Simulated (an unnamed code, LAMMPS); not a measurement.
**Glassy 70SiO2-16B2O3-7Na2O-7K2O (mol %) (146 atoms), the geometry as built**

146 atoms (31 Si, 14 B, 6 Na, 6 K, 89 O) placed at random at 2.25 g/cm³, melted at 3000 K for 20 ps at fixed volume with the Buckingham and Coulomb pair potential of Guillot and Sator (Geochim. Cosmochim. Acta 71, 1249 (2007)) with the boron terms of Wang et al. (J. Non-Cryst. Solids 498, 294 (2018)). Quenched from 3000 K to 300 K at 20 K/ps and fixed volume, held 10 ps at zero pressure.

Geometry: the geometry as built. Computed with the unnamed code: Kohn-Sham DFT, revPBE, PAW (set soft_2), plane waves; cutoff 420 eV, Γ point, fixed occupations; density 2.33 g/cm³.

Cell vectors (Å):

```
12.609 0.000 0.000
0.000 12.609 0.000
0.000 0.000 12.609
```

Positions in Å, forces in eV/Å, q the Löwdin charge in e:

```csv
atom,x,y,z,q,fx,fy,fz
Si1,7.497,1.312,10.874,1.75,-1.454,0.926,-0.611
Si2,3.853,0.451,12.140,1.79,0.093,-0.363,0.483
Si3,7.507,8.485,9.903,1.69,0.905,-0.469,0.232
Si4,3.076,1.489,6.185,1.76,0.983,0.626,-2.976
Si5,7.696,5.353,10.177,1.74,-1.581,-0.588,1.240
Si6,10.843,6.548,2.572,1.75,1.847,1.405,-2.388
Si7,8.091,12.298,6.337,1.74,-2.052,0.255,-1.123
Si8,1.002,3.744,9.708,1.81,-1.915,0.852,0.578
Si9,0.301,0.839,7.416,1.78,-0.475,1.232,-2.266
Si10,10.986,6.905,11.904,1.69,-2.364,-1.563,0.368
Si11,0.589,8.669,8.010,1.78,-1.868,-0.983,0.066
Si12,7.052,4.406,0.455,1.62,-3.012,-3.235,-0.049
Si13,6.521,0.509,1.113,1.78,-1.127,1.618,-3.171
Si14,0.540,9.178,10.980,1.79,-0.926,-1.745,1.186
Si15,11.830,11.987,10.010,1.80,-1.804,1.373,0.461
Si16,11.481,3.649,6.498,1.80,2.855,-0.597,0.129
Si17,2.276,7.837,0.593,1.68,1.302,-0.205,-0.046
Si18,2.461,11.792,1.730,1.76,-1.536,2.840,0.915
Si19,10.438,3.574,3.552,1.81,1.146,-0.866,-1.436
Si20,1.085,5.604,7.112,1.79,0.465,-2.508,0.458
Si21,11.548,0.762,0.240,1.76,1.545,-0.122,2.171
Si22,6.091,10.433,7.790,1.79,2.021,1.587,2.153
Si23,5.296,11.494,3.003,1.77,-2.418,3.377,1.351
Si24,10.049,8.156,8.310,1.66,-2.823,-2.192,-2.910
Si25,10.432,9.406,3.228,1.66,3.995,0.239,4.100
Si26,1.504,9.870,5.268,1.80,-0.350,1.733,-1.863
Si27,3.405,2.159,9.740,1.79,3.176,-1.075,1.980
Si28,0.402,3.119,1.627,1.78,-0.365,-1.881,-0.230
Si29,12.396,12.491,4.663,1.73,-2.518,-0.106,-1.625
Si30,9.497,2.806,0.004,1.77,-0.660,0.249,-1.516
Si31,6.128,3.408,6.196,1.64,2.106,-0.796,2.801
B32,1.439,5.055,12.249,0.66,-0.694,0.135,0.250
B33,5.593,0.990,5.116,0.60,0.748,-1.262,1.912
B34,9.958,5.159,8.492,0.65,0.400,3.522,1.289
B35,1.762,1.608,3.505,0.60,-0.414,-1.009,0.578
B36,8.573,1.542,2.677,0.64,1.752,-3.572,2.644
B37,9.227,12.555,8.896,0.65,-0.269,-0.031,0.196
B38,4.526,10.237,5.373,0.68,-1.735,0.525,-1.056
B39,0.808,7.825,3.201,0.66,0.187,1.287,0.050
B40,12.361,10.854,1.745,0.66,-0.238,0.906,0.123
B41,9.542,11.787,3.803,0.61,1.731,1.551,0.582
B42,3.529,4.250,6.493,0.64,0.216,-2.025,0.559
B43,11.434,4.197,11.122,0.65,0.741,0.487,0.651
B44,5.870,3.078,9.213,0.59,0.414,0.335,-1.276
B45,4.738,12.426,9.631,0.68,-0.168,0.059,-2.248
Na46,10.648,10.695,6.679,0.82,-0.054,-0.475,-0.789
Na47,11.285,7.049,5.616,0.81,-0.477,0.879,0.055
Na48,7.292,4.222,3.676,0.78,0.288,-0.443,-0.239
Na49,5.103,9.863,0.036,0.81,-0.266,0.005,-0.671
Na50,4.556,2.569,2.756,0.82,-0.170,-0.675,-0.153
Na51,8.596,2.849,8.200,0.85,-0.771,-0.175,-0.376
K52,7.259,7.974,1.615,0.85,0.167,-0.596,-1.662
K53,3.643,5.869,2.882,0.89,-0.012,-0.030,-0.407
K54,4.458,6.073,10.956,0.89,0.240,-0.439,0.406
K55,7.330,7.748,4.528,0.87,1.105,0.421,1.315
K56,5.341,6.866,7.367,0.90,0.379,-0.060,0.511
K57,9.186,10.617,0.051,0.88,0.075,0.033,-0.293
O58,6.087,3.187,12.570,-0.92,0.351,0.314,0.865
O59,6.346,5.116,1.739,-1.02,0.329,1.491,1.401
O60,3.345,1.713,11.370,-0.80,-1.340,2.356,-0.918
O61,7.333,5.305,11.776,-0.81,0.558,2.398,-1.719
O62,3.127,10.162,5.255,-0.59,1.612,-0.346,0.188
O63,1.869,6.379,12.521,-0.63,0.114,-1.924,-0.803
O64,9.105,8.849,9.461,-0.79,-0.226,0.120,0.473
O65,11.626,3.268,2.476,-0.80,-0.520,0.326,0.293
O66,9.366,8.121,6.817,-0.96,0.185,0.527,0.910
O67,11.772,12.003,1.191,-0.60,-0.553,0.161,-1.641
O68,0.776,4.350,0.649,-0.59,0.947,1.311,-0.526
O69,11.048,11.919,3.832,-0.66,1.704,0.836,1.262
O70,5.379,11.498,8.777,-0.60,-0.731,0.604,1.148
O71,2.541,5.210,6.418,-0.62,0.385,1.892,-0.093
O72,12.579,4.881,6.150,-0.82,-0.668,0.907,-0.436
O73,6.416,11.656,1.814,-0.80,0.660,-2.395,0.508
O74,9.116,4.829,9.564,-0.60,1.284,-1.274,-1.413
O75,11.465,0.405,11.257,-0.78,0.674,-0.498,-0.221
O76,11.910,8.170,11.480,-0.80,1.617,1.623,-0.809
O77,6.922,0.541,5.683,-0.67,-0.671,0.650,0.043
O78,4.693,12.301,10.986,-0.61,0.997,-2.534,-0.248
O79,11.544,8.795,8.184,-0.82,2.071,1.073,0.265
O80,7.263,6.825,9.597,-0.83,-0.437,0.805,-0.425
O81,1.909,2.472,9.369,-0.77,-1.966,-0.117,-1.019
O82,4.506,0.718,6.094,-0.65,-0.727,-0.474,0.527
O83,6.629,4.259,9.586,-0.68,0.324,1.064,-0.325
O84,7.386,1.508,2.006,-0.58,-0.667,1.540,0.261
O85,9.120,0.308,3.026,-0.43,-1.622,1.666,-1.340
O86,7.205,0.430,12.231,-0.80,0.188,-1.239,0.162
O87,4.876,4.500,6.278,-0.66,-1.745,2.621,-1.004
O88,1.691,4.428,11.003,-0.62,0.966,1.597,1.903
O89,3.872,11.195,2.212,-0.81,1.535,-1.535,0.127
O90,1.822,0.734,6.851,-0.78,-0.396,-0.785,1.486
O91,4.011,0.831,9.006,-0.59,-0.611,-1.126,-0.211
O92,9.438,7.000,11.609,-0.89,0.260,0.612,-0.206
O93,0.450,1.205,4.034,-0.66,-0.679,-0.006,0.176
O94,5.728,2.423,4.962,-0.70,-0.557,0.851,-1.689
O95,8.629,2.373,11.294,-0.81,0.735,0.776,-0.540
O96,1.688,8.964,12.189,-0.79,-1.311,1.634,-2.062
O97,2.255,0.496,2.670,-0.67,0.874,-0.283,-1.096
O98,10.843,3.255,5.081,-0.77,-0.283,0.179,0.419
O99,5.120,10.048,6.589,-0.60,-1.374,-1.591,-1.442
O100,10.365,11.805,9.245,-0.62,-0.113,-0.325,-0.540
O101,1.219,8.755,9.523,-0.79,0.513,0.346,-0.200
O102,10.441,4.245,7.557,-0.61,-1.488,0.094,1.147
O103,2.646,12.078,0.090,-0.79,0.311,0.175,0.307
O104,9.910,7.867,2.909,-0.85,-2.100,-1.354,-0.453
O105,0.188,1.778,0.681,-0.79,-1.032,-0.671,-0.866
O106,11.700,5.559,11.143,-0.59,-0.038,-0.326,0.044
O107,10.232,5.182,3.238,-0.80,-0.638,1.284,0.696
O108,11.158,9.293,4.671,-0.96,-0.524,-0.494,-0.484
O109,6.239,1.868,9.937,-0.62,2.076,-1.214,1.404
O110,1.140,10.864,1.928,-0.59,-0.921,-1.236,-0.337
O111,0.950,7.149,7.473,-0.80,0.135,0.649,-0.718
O112,1.025,9.646,6.795,-0.79,0.089,-0.173,1.814
O113,5.294,0.263,3.902,-0.66,0.043,-0.078,-2.392
O114,7.426,11.019,7.104,-0.82,0.365,-0.562,0.167
O115,1.578,7.908,2.055,-0.60,-0.626,-0.347,1.411
O116,8.577,3.856,0.778,-0.80,1.257,-0.197,1.660
O117,12.330,6.987,3.281,-0.61,-0.562,-1.141,0.431
O118,8.947,0.352,7.581,-0.63,1.275,0.381,0.831
O119,10.354,6.512,8.493,-0.60,0.504,-2.022,-0.129
O120,5.288,10.402,4.167,-0.64,0.736,-2.868,2.056
O121,4.449,3.355,9.439,-0.67,-1.079,0.798,0.262
O122,8.369,0.319,9.872,-0.58,0.009,-0.540,0.252
O123,6.623,9.182,8.684,-0.83,-1.390,-0.649,-1.298
O124,0.906,4.820,8.508,-0.81,0.656,0.055,0.475
O125,0.089,0.110,8.859,-0.78,0.930,0.288,-0.222
O126,6.874,9.016,11.256,-0.97,0.294,0.139,1.060
O127,3.867,8.010,0.760,-0.98,-0.102,-0.470,-0.111
O128,3.175,2.985,6.859,-0.60,-0.286,0.375,0.377
O129,0.785,11.248,4.753,-0.79,2.079,-2.195,0.268
O130,12.376,2.436,7.192,-0.79,-0.510,0.029,0.663
O131,9.262,10.465,3.212,-0.70,-2.793,0.320,-1.414
O132,11.058,6.639,0.952,-0.80,0.702,-0.697,1.370
O133,11.985,0.140,6.246,-0.82,-0.521,-0.542,1.221
O134,1.609,2.837,2.639,-0.69,1.283,0.471,0.601
O135,7.570,4.070,5.964,-0.96,-0.440,1.086,-0.861
O136,2.669,1.895,4.622,-0.68,0.295,0.395,-0.449
O137,12.044,3.386,10.155,-0.60,0.501,0.143,-0.303
O138,6.138,2.819,7.727,-0.70,0.058,-0.497,0.338
O139,9.024,11.835,5.151,-0.66,0.827,-0.792,0.656
O140,10.063,1.403,0.622,-0.77,0.234,-0.538,0.558
O141,9.094,2.694,3.297,-0.61,-0.462,0.566,-0.665
O142,4.899,0.734,0.742,-0.80,0.603,0.566,1.366
O143,1.243,8.554,4.347,-0.61,0.084,-1.309,-0.757
O144,12.421,10.631,10.648,-0.78,0.736,-0.411,0.380
O145,10.860,3.540,12.184,-0.59,0.121,0.871,-0.834
O146,11.533,9.764,2.043,-0.62,1.260,0.441,-1.426
```

The quench rate of 20 K/ps is many orders above laboratory rates, so the cell is likely richer in defects and strain than a real sample. The force components of 1.2 eV/Å r.m.s. hold both thermal displacement and the mismatch between the potential that made the cell and DFT. The network of bonds at the start is that of the classical potential that made the cell, and needn't be the one that DFT or experiment would give. Only the Γ point is sampled, in a cell whose shortest periodic width is 13 Å. The Löwdin charges lack the electrons that the projection spills, 0.061 e an atom on average.

The r.m.s. force component is 1.20 eV/Å; the longest force, 5.73 eV/Å, acts on Si25.

The run (unnamed code, SCF and DOS, revPBE, K6Na6Si31B14O89, 146 atoms, k-mesh 1×1×1, cutoff 420 eV) took 32 s on 8 threads of Arm Neoverse V1, shared host.

[Logs are printed without paths, hosts, clocks, repeated set-up lines and the standing remarks that a program may print on its own settings, such as how far it seeks lower states.]

[Hosts, paths, dates, database ids (printed as entryN), source tags and the programs' standing remarks are cut or masked in the printed files.]
